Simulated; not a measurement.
# Angle-resolved view of the (210) face of CsCl-type RuSi (slab Ru8Si9), part 3 of 3

How far below the vacuum do the levels of the (210) face of CsCl-type RuSi (slab Ru8Si9) lie, and where along the normal do they sit?

DFT, PBEsol, plane-wave PAW, default files, scalar-relativistic (the session's first sound run).

So far. Step 2 (Bands by layer): The largest force component on a free atom is 0.029 eV/Å, so the atoms are at rest for these settings too. At the Fermi level the DOS is 4.18 states/eV a cell, and on the broadened curves Ru 4d holds 48 % of the total there.

**3. With r²SCAN**

This step: DFT, r2SCAN, plane-wave PAW, default files, scalar-relativistic.

The run is repeated with r²SCAN on the same cell, to see how much the levels hang on the functional.

Contents of input.yaml:

```yaml
crystal:
  lattice:
    - [2.91612407, 0.0, 0.0]
    - [0.0, 6.5206516513, 0.0]
    - [0.0, 0.0, 26.4330426421]
  atoms:
    - { symbol: Si, position: [0.5, 0.697473683, 0.6925140678] }
    - { symbol: Ru, position: [1.0, 0.4235565382, 0.6681013953] }
    - { symbol: Si, position: [0.5, 0.1295720033, 0.6505710084] }
    - { symbol: Ru, position: [1.0, 0.8383747445, 0.6249492887] }
    - { symbol: Si, position: [0.5, 0.5244865846, 0.5990730318] }
    - { symbol: Ru, position: [1.0, 0.226084836, 0.574005688] }
    - { symbol: Si, position: [0.5, 0.926084836, 0.549337125] }
    - { symbol: Ru, position: [1.0, 0.626084836, 0.524668563] }
    - { symbol: Si, position: [0.5, 0.326084836, 0.5] }
    - { symbol: Ru, position: [1.0, 0.026084836, 0.475331437] }
    - { symbol: Si, position: [0.5, 0.726084836, 0.450662875] }
    - { symbol: Ru, position: [1.0, 0.426084836, 0.425994312] }
    - { symbol: Si, position: [0.5, 0.1276830874, 0.4009269682] }
    - { symbol: Ru, position: [1.0, 0.8137949275, 0.3750507113] }
    - { symbol: Si, position: [0.5, 0.5225976687, 0.3494289916] }
    - { symbol: Ru, position: [1.0, 0.2286131338, 0.3318986047] }
    - { symbol: Si, position: [0.5, 0.954695989, 0.3074859322] }
kpoints:
  mp_grid: { grid: [12, 6, 1] }
scf:
  occupations: { method: fermi_dirac, width: 0.05 }
  n_extra_bands: 15
hamiltonian:
  xc: r2scan
  pseudopotentials: { kind: paw }
output:
  forces: true
  write_potential: true
  volumetric_format: []
  eigenstates:
    kpoints:
      - [0.5, 0.0, 0.0]
      - [0.45833333, 0.0, 0.0]
      - [0.41666667, 0.0, 0.0]
      - [0.375, 0.0, 0.0]
      - [0.33333333, 0.0, 0.0]
      - [0.29166667, 0.0, 0.0]
      # [... 28 more points ...]
      - [0.5, 0.16666667, 0.0]
      - [0.5, 0.08333333, 0.0]
    e_range: [-8.0, 4.0]
    unfold:
      supercell_matrix: [[1, 0, 0], [0, 1, 0], [0, 0, 1]]
      layers:
        axis: 3
        edges: [0.15616, 0.387988, 0.419496, 0.580504, 0.61201, 0.843838]
```

Command:

```
$ dft run input.yaml --threads 8 --pin off --max-ram 20480MiB --backend cpu --events-out ev --progress --plain --runs-dir out
```

Numbers of over 12 decimals in the logs are rounded to 6 here.

Output:

```text
[...]
Crystal: 17 atoms, lattice volume = 502.625 Å³
Basis set: ecut = 500 eV, 12717 PW (Γ), exchange–correlation on 96×192×800 points (64 copies of the dense FFT grid, shifted against one another)
Bands: 97, of which v1, the nominal top of the filled ones, is band 82 counted from 1 (81 counted from 0)
Symmetry: 4 space group operations
[...]
k-points: 28 of 72
[...]
SCF iter   1: F=—  HF=-52883.022950 eV  |F-HF|=—  |Δ(HF+E_count)|=         —  Δρ=6.91e-3  dr2=1.79e-1  dr2_τ=2.02e-1  ethr=1.77e-3  ⟨swp⟩=10.8  Hψ=15148  notcnv=0  defer=43
[...]
SCF iter  10: F=-52883.157211 eV  HF=-52883.157211 eV  |F-HF|=5.68e-9  |Δ(HF+E_count)|=   2.68e-8  Δρ=1.52e-6  dr2=1.66e-8  dr2_τ=3.15e-9  ethr=6.10e-11  ⟨swp⟩=26.0  Hψ=26740  notcnv=0
SCF 1 converged in 10 iterations: F = -52883.157211 eV  dr2 = 1.66e-8
[...]
NSCF: frozen V_eff on 36 k-points
WARN: The output density's exchange-correlation potential varies sharply where the density is thin. Do not read a vacuum level from v_tot or v_xc, or from such a field of the output density. On a cell that repeats whose density bears no net charge and no dipole along the vacuum's axis use v_es (v_loc + v_h of the components); under efield.dipole_correction with no amplitude use v_es + v_field, which holds any externa [...]
SCF converged after 10 iterations
Free energy (F): -52883.157211 eV
[...]
Internal energy: -52883.125888 eV  (E = F + TS)
E sigma→0 (E₀):  -52883.141549 eV
Entropy (-TS):   -0.031323 eV (-1.843 meV/atom)
Fermi energy:    5.380204 eV
[...]
--- Forces (eV/Å), atoms counted from 1 ---
  atom   1  Si     0.00000000     0.01008855     0.04972389
  atom   2  Ru     0.00000000    -0.00540001     0.01234768
  atom   3  Si     0.00000000     0.00256558     0.02009223
  atom   4  Ru     0.00000000    -0.00947610    -0.00323836
  atom   5  Si     0.00000000    -0.01766657     0.05262251
  atom   6  Ru     0.00000000    -0.22074455    -0.79034671
  atom   7  Si     0.00000000     0.14408599     0.17663553
  atom   8  Ru     0.00000000     0.17578733     0.42006508
  atom   9  Si     0.00000000     0.00000000     0.00000000
  atom  10  Ru     0.00000000    -0.17578733    -0.42006508
  atom  11  Si     0.00000000    -0.14408599    -0.17663553
  atom  12  Ru     0.00000000     0.22074455     0.79034671
  atom  13  Si     0.00000000     0.01766657    -0.05262251
  atom  14  Ru     0.00000000     0.00947610     0.00323836
  atom  15  Si     0.00000000    -0.00256558    -0.02009223
  atom  16  Ru     0.00000000     0.00540001    -0.01234768
  atom  17  Si     0.00000000    -0.01008855    -0.04972389
  max |Σ_I F_I| component: 1.04e-16 eV/Å
--- Band table (eV; the first three rows and the last of 28) ---
  k-point 0: bands = [... 78 lower, 4.2544, 4.3120, 4.3562, 4.5005, 4.6334, 5.8805, 5.8966, 6.4370, ... 11 higher]
  k-point 1: bands = [... 78 lower, 4.1618, 4.2998, 4.4303, 4.5200, 4.6361, 5.7779, 5.9124, 6.3832, ... 11 higher]
  k-point 2: bands = [... 78 lower, 4.0268, 4.3507, 4.4821, 4.5738, 4.6464, 5.6746, 5.7990, 6.3103, ... 11 higher]
  k-point 27: bands = [... 78 lower, 5.0717, 5.1666, 5.3578, 5.4983, 6.1430, 6.2996, 6.3566, 6.4999, ... 11 higher]
```

Wall time 42 s (8 threads of Intel Xeon at 2.60GHz (Ice Lake), shared host); peak memory 4.2 GiB.

This step gave:

* free energy: -52883.1572 eV
* energy at zero smearing: -52883.1415 eV
* smearing term TS: 0.03132 eV
* Fermi energy: 5.380 eV
* work function, upper face: 4.641 eV
* work function, lower face: 4.641 eV

A(k,E), total over k along the path and E. Zero: Fermi level.

Ten even steps from '_' (0.4 eV⁻¹) to '@' (12.0 eV⁻¹), each cell a mean:
```
______....::::::::..............________....::----::::....::::::......____
::::::::--::--::::..::........____........::..::::::....::....::::......::
..::::::::::----::..........................::::----::::::..____..::......
--------====--------::......::::::::::::::----========--::::::::::--==----
**++++====----------========----------------::::..::====++++**************
====++++==--::..::::::::::::::::::::::::::..::::----::----==----==========
==--::::::::::..______..........::::::::......::::----------::::::::::--==
====--....__....::..__..................____::::::::::::--------------====
******==--::......::--==================------::::..::--::::------==++****
====++**======--==++**********++++======++++==::::::--==--------==++++++==
++++++**##****##%%##**++++++++++++++++++++******++++++==++++++****++====++
::----==++%%%%%%####**++====++**########********####****++++++==--------::
======++++**##**++++**##########%%@@@@@@%%##**##%%****++====--====------==
++====++++======++++**************++++++******++++++++++++******++++++++++
======------==++++++++++++++++==----::::----++++++====++++========++++====
====------------====++++++========++++++========--------========--::::--==
::::------==++++++++==------======++++++****++++==----------------------::
--------====++++==------------------------====++++==::::::::::::----::----
----======++==--::::........::::::--::::----====--==++==--::::::----------
======++++--::::::::::::::::........::::........----==++====----------====
..........__..__........::::......__________....__....::----------::::....
..__..________________________....______________________..----::::::......
```
Columns: k along the path (Å⁻¹) from 0 to 3.12 (not evenly spaced); rows upwards: E (eV) from -7.7 to 3.49.

Peaks of A(k,E) at the labelled points: for each region the eleven nearest the zero at most, each over 6 % of that point's highest, and the highest may be left out; weight and spread sum the levels within three half widths or 0.3 eV, so near peaks share levels. Peaks of the spectral function, the first 40 of 131 rows:

```tsv
point	weight on	E (eV)	A (1/eV)	weight near the peak	rms spread of levels (eV)
X	total	-3.54	6.288	7	0.315
X	total	-3.26	6.501	8	0.34
X	total	-2.84	5.412	5	0.211
X	total	-1.94	6.298	7	0.268
X	total	-1.6	6.657	8	0.34
X	total	-0.74	9.011	7	0.169
X	total	0.02	5.492	5	0.31
X	total	0.72	6.605	7	0.326
X	total	1.36	8.577	8	0.291
X	total	1.92	4.514	6	0.267
X	total	2.72	3.631	2	0.042
X	top	-3.54	1.631	1.575	0.25
X	top	-3.28	1.684	1.971	0.329
X	top	-2.82	1.252	1.208	0.221
X	top	-1.96	1.262	1.34	0.27
X	top	-1.54	1.388	1.385	0.315
X	top	-0.72	2.962	2.345	0.159
X	top	0.24	1.202	1.378	0.304
X	top	0.68	1.48	1.399	0.309
X	top	1.36	1.903	1.768	0.316
X	top	1.94	1.387	1.636	0.288
X	top	2.72	0.988	0.546	0.042
X	middle	-4.7	1.448	1.512	0.25
X	middle	-4.14	2.616	2.592	0.307
X	middle	-3.54	2.025	2.776	0.368
X	middle	-3.14	2.29	2.311	0.272
X	middle	-1.7	3.043	3.242	0.253
X	middle	-0.84	2.234	1.973	0.278
X	middle	0.02	2.539	2.211	0.251
X	middle	0.4	2.467	3.299	0.341
X	middle	0.78	2.884	3.793	0.358
X	middle	1.28	3.643	3.84	0.27
X	middle	2.7	1.175	0.638	0.041
Γ	total	-4.16	7.987	7	0.284
Γ	total	-3.5	8.598	10	0.336
Γ	total	-2.94	10.34	11	0.328
Γ	total	-1.76	7.66	9	0.337
Γ	total	-1.4	8.731	11	0.323
Γ	total	-1.1	8.362	9	0.255
Γ	total	0.52	4.199	4	0.278
```

The planar mean, electrostatic potential oscillates, so the rows of the table below give means over windows of 1 Å about each position, cut where the curve ends. Its maxima inside the range that stand out by 2 % of the span (Å: eV): 10.6: -12.3, 11.9: -12.9, 13.2: -13.0, 14.5: -12.9, 15.9: -12.3. Its minima: 8.9: -15.8, 11.2: -14.1, 12.6: -14.3, 13.9: -14.3, 15.2: -14.1, 17.6: -15.8.

From the Fermi level. Table of planar mean, electrostatic potential by z; means over each step:

```tsv
z (Å)	planar mean, electrostatic potential (eV)
0	4.64
1	4.64
2	4.64
3	4.64
4	4.64
5	4.63
6	4.52
7	2.90
8	-6.74
9	-15.2
10	-13.7
11	-13.4
12	-13.5
13	-13.6
14	-13.8
15	-13.7
16	-13.0
17	-14.8
18	-12.1
19	0.0173
20	4.24
21	4.61
22	4.64
23	4.64
24	4.64
25	4.64
26	4.64
```

Levels are drawn here with a half width of 0.2 eV, so heights of A(k,E) don't compare between steps with other widths.

Side by side:

```tsv
quantity	this run	base run	difference
work function, upper face (eV)	4.6405	4.6399	6.0e-4
work function, lower face (eV)	4.6405	4.6399	6.0e-4
```

**4. Constant-energy maps**

This step: DFT, PBEsol, plane-wave PAW, default files, scalar-relativistic.

Analysers record intensity over the zone at fixed energy, so the same weights are taken on a square grid of wave vectors.

Changes to input.yaml since step 3:

```diff
@@ -29,3 +29,3 @@
 hamiltonian:
-  xc: r2scan
+  xc: pbesol
   pseudopotentials: { kind: paw }
@@ -37,12 +37,12 @@
     kpoints:
-      - [0.5, 0.0, 0.0]
-      - [0.45833333, 0.0, 0.0]
-      - [0.41666667, 0.0, 0.0]
-      - [0.375, 0.0, 0.0]
-      - [0.33333333, 0.0, 0.0]
-      - [0.29166667, 0.0, 0.0]
-      # [... 28 more points ...]
-      - [0.5, 0.16666667, 0.0]
-      - [0.5, 0.08333333, 0.0]
-    e_range: [-8.0, 4.0]
+      - [0.3799416, -0.3864927, 0.0]
+      - [0.4574489, -0.3864927, 0.0]
+      - [-0.4650438, -0.3864927, 0.0]
+      - [-0.3875365, -0.3864927, 0.0]
+      - [-0.3100292, -0.3864927, 0.0]
+      - [-0.2325219, -0.3864927, 0.0]
+      # [... 73 more points ...]
+      - [-0.0775073, 0.0, 0.0]
+      - [0.0, 0.0, 0.0]
+    e_range: [-3.0, 1.5]
     unfold:
```

Output:

```text
[...]
Crystal: 17 atoms, lattice volume = 502.625 Å³
Basis set: ecut = 420 eV, 9773 PW (Γ), exchange–correlation on 40×90×360 points (8 copies of the dense FFT grid, shifted against one another)
Bands: 97, of which v1, the nominal top of the filled ones, is band 82 counted from 1 (81 counted from 0)
Symmetry: 4 space group operations
[...]
k-points: 28 of 72
[...]
SCF iter   1: F=—  HF=-52132.222155 eV  |F-HF|=—  |Δ(HF+E_count)|=         —  Δρ=6.25e-3  dr2=1.87e-1  ethr=1.77e-3  ⟨swp⟩=10.9  Hψ=14800  notcnv=0  defer=46
[...]
SCF iter   9: F=-52132.193369 eV  HF=-52132.193369 eV  |F-HF|=5.52e-8  |Δ(HF+E_count)|=   1.93e-7  Δρ=1.94e-6  dr2=2.29e-8  ethr=6.10e-11  ⟨swp⟩=25.5  Hψ=25815  notcnv=0
SCF 1 converged in 9 iterations: F = -52132.193369 eV  dr2 = 2.29e-8
[...]
SCF converged after 9 iterations
Free energy (F): -52132.193369 eV
[...]
Internal energy: -52132.159328 eV  (E = F + TS)
E sigma→0 (E₀):  -52132.176349 eV
Entropy (-TS):   -0.034041 eV (-2.002 meV/atom)
Fermi energy:    5.336985 eV
[...]
--- Forces (eV/Å), atoms counted from 1 ---
  atom   1  Si     0.00000000     0.00840871     0.01796914
  atom   2  Ru     0.00000000     0.00876711    -0.02863963
  atom   3  Si     0.00000000    -0.00005267     0.02868521
  atom   4  Ru     0.00000000     0.00284324    -0.01320555
  atom   5  Si     0.00000000    -0.01534608    -0.00477097
  atom   6  Ru     0.00000000    -0.22742017    -0.73854043
  atom   7  Si     0.00000000     0.14630945     0.16886355
  atom   8  Ru     0.00000000     0.17057921     0.41099093
  atom   9  Si     0.00000000     0.00000000     0.00000000
  atom  10  Ru     0.00000000    -0.17057921    -0.41099093
  atom  11  Si     0.00000000    -0.14630945    -0.16886355
  atom  12  Ru     0.00000000     0.22742017     0.73854043
  atom  13  Si     0.00000000     0.01534608     0.00477097
  atom  14  Ru     0.00000000    -0.00284324     0.01320555
  atom  15  Si     0.00000000     0.00005267    -0.02868521
  atom  16  Ru     0.00000000    -0.00876711     0.02863963
  atom  17  Si     0.00000000    -0.00840871    -0.01796914
  max |Σ_I F_I| component: 1.08e-16 eV/Å
--- Band table (eV; the first three rows and the last of 28) ---
  k-point 0: bands = [... 78 lower, 4.3684, 4.3845, 4.4729, 4.6173, 4.7387, 5.7905, 5.8018, 6.3296, ... 11 higher]
  k-point 1: bands = [... 78 lower, 4.2317, 4.4122, 4.5479, 4.6320, 4.7424, 5.6858, 5.8170, 6.2798, ... 11 higher]
  k-point 2: bands = [... 78 lower, 4.1470, 4.4637, 4.5990, 4.6840, 4.7499, 5.5790, 5.6994, 6.2067, ... 11 higher]
  k-point 27: bands = [... 78 lower, 5.0739, 5.1221, 5.3108, 5.4303, 6.0325, 6.1943, 6.2124, 6.3673, ... 11 higher]
```

It took 38 s on 8 threads; peak memory 3.6 GiB; 4.9 min of CPU time.

Numbers from this step:

- free energy: -52132.1934 eV
- energy at zero smearing: -52132.1763 eV
- smearing term TS: 0.03404 eV
- Fermi energy: 5.337 eV
- work function, upper face: 4.640 eV
- work function, lower face: 4.640 eV

A(k, E = +0.00 eV), top over kx and ky. Zero: Fermi level; centre [0, 0, 0]; axes [1, 0, 0], [0, 1, 0].

Ten even steps from '0' (0.36 eV⁻¹) to '9' (1.90 eV⁻¹):
```
76674301210347667
55553400000435555
34432600000623443
35532500000523553
55553400100435555
97793401210439779
65563400100436556
45542500000524554
44432600000623444
45542500000524554
65563400100436556
97793401210439779
55553400100435555
35532500000523553
34432600000623443
55553400000435555
76674301210347667
```
Columns: kx (Å⁻¹) from -1.34 to 1.34; rows upwards: ky (Å⁻¹) from -1.34 to 1.34.

A(k, E = -0.50 eV), top over kx and ky. Zero: Fermi level; centre [0, 0, 0]; axes [1, 0, 0], [0, 1, 0].

Ten even steps from '_' (0.41 eV⁻¹) to '@' (2.47 eV⁻¹):
```
--------::--++..::..++--::--------
==++**==..__==::::::==__..==**++==
==@@@@++____--::::::--____++@@@@==
==****++::__--::::::--__::++****==
====++==::::==::::::==::::==++====
--::::--::::++..::..++::::--::::--
--====--::::++..::..++::::--====--
==++**==::__--::::::--__::==**++==
==@@@@++____--::::::--____++@@@@==
==++**==::__--::::::--__::==**++==
--====--::::++..::..++::::--====--
--::::--::::++..::..++::::--::::--
====++==::::==::::::==::::==++====
==****++::__--::::::--__::++****==
==@@@@++____--::::::--____++@@@@==
==++**==..__==::::::==__..==**++==
--------::--++..::..++--::--------
```
Columns: kx (Å⁻¹) from -1.34 to 1.34; rows upwards: ky (Å⁻¹) from -1.34 to 1.34.

Levels are drawn here with a half width of 0.2 eV, so heights of A(k,E) don't compare between steps with other widths.

In the map at +0.00 eV the intensity peaks 0.97 Å⁻¹ from the map's centre (the map runs past the first zone), and 75 % of the points pass 30 % of that peak; the grid step of 0.17 Å⁻¹ is coarse against sharp contours.

**5. Summary of results**

```
work function                                                                : 4.64 eV
Ru 4d centre of the filled part above −10 eV, from the plotted curve, middle : -3.53 eV
```

In words: The Fermi level of the (210) face of CsCl-type RuSi (slab Ru8Si9) lies 4.64 eV below the vacuum. Only the strongest levels a point were stored, too few to count surface states. At 21.2 eV the valence spectrum has its highest listed peaks within 10.8 eV at 1.8 eV (Ru 4d), 2.8 eV (Ru 4d) and 4.7 eV (Ru 4d). At 1486.7 eV the valence spectrum has its highest listed peaks within 13 eV at 1.8 eV (Ru 4d), 2.8 eV (Ru 4d), 4.7 eV (Ru 4d), 8.8 eV (Ru 4d) and 9.2 eV (mixed, Ru 4d leading). The shell named is the one with most of the intensity, cross sections included, not always the one with most states there. In the main run, from 1486.7 eV towards hard X-rays the Si 3s share grows by 16 points, as its cross section falls more slowly with photon energy than those of the shells it gains on. With r²SCAN, the work function stays within 0.02 eV. The structure comes from a computed Materials Project entry, not from a measurement. The slab's own atoms span 10.2 Å, so bulk bands appear as a few quantum-well levels, and states of the two faces can mix.

[Logs are printed without paths, hosts, clocks, repeated set-up lines and the standing remarks that a program may print on its own settings, such as how far it seeks lower states.]

[Hosts, paths, dates, database ids (printed as entryN), source tags and the programs' standing remarks are cut or masked in the printed files.]

[Maps of the electrostatic potential energy from the program leave out the sawtooth potential of an applied field or a dipole correction, so their vacuum need not be flat; work functions include it.]
